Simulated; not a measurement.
## AlN (F-43m): energy less the reference against strain, fitted and tested on a withheld row

System: AlN (F-43m), 1 N and 1 Al in the cell. From the study “AlN (F-43m): modes against uniaxial strain along [001]”.

Method: DFT LDA, scalar-relativistic, plane waves, PAW; PAW set soft_1. Settings shared by all rows: cutoff 420 eV. The PAW files were made for PBE; the program adapts parts of them to the functional of the run, but their partial waves stay those of PBE, an approximation that was not tested in this session. Only the zone centre was solved, so an instability at another wavevector cannot show here.

Stress is positive in compression; energies are extrapolated to zero smearing, and E0 is that at rest; the edges not held and the atoms are relaxed in each cell.

The table, with one value held back:

```
strain (%)  energy less the reference (meV/atom)
        -4                                  8.46
        -3                                     ?
        -2                                  2.22
        -1                                  0.57
         0                                  0.00
         1                                  0.58
         2                                  2.42
         3                                  5.55
         4                                 10.06
```

What energy less the reference should the row at strain = -3 % hold? Fit a suitable law to the other rows.

**Law.** Counted from rest, the energy starts with the square of the strain, and a cubic term holds the first anharmonic part. In symbols, E = c2 x² + c3 x³, x in %, with energy less the reference in meV/atom.

**Fit.** Least squares on 7 rows gives c2 = 0.57885 and c3 = 0.012507.

```
strain (%)  computed     fit  computed − fit
        -4      8.46   8.461          -0.001
        -2      2.22   2.215           0.005
        -1      0.57   0.566           0.004
         1      0.58   0.591          -0.011
         2      2.42   2.415           0.005
         3      5.55   5.547           0.003
         4     10.06  10.062          -0.002
```

The cubic term is positive, so stretching costs more than compression of the same size.

**Prediction.** At strain = -3 % the law predicts 4.872 meV/atom. The computed value is 4.90 meV/atom, 0.028 above the prediction. The row lies between fitted rows, so this is an interpolation. The miss is 5.3 times the rms residual of the fit, 0.005.

Measured cost of this study's runs, whether or not they are used above (LDA, AlN, 2 atoms, cutoff 420 eV), all on 4 threads of Arm Neoverse V2, shared host:

| run | k-mesh | runs | wall time |
| --- | --- | --- | --- |
| cell relaxation | 10×10×10 | 1 | 1.2 s |
| cell relaxation | 12×12×12 | 9 | 1.5 to 5 s each |
| DFPT phonons | 12×12×12 | 9 | 4.6 to 19 s each |

[Logs are printed without paths, hosts, clocks, repeated set-up lines and the standing remarks that a program may print on its own settings, such as how far it seeks lower states.]

[Hosts, paths, dates, database ids (printed as entryN), source tags and the programs' standing remarks are cut or masked in the printed files.]
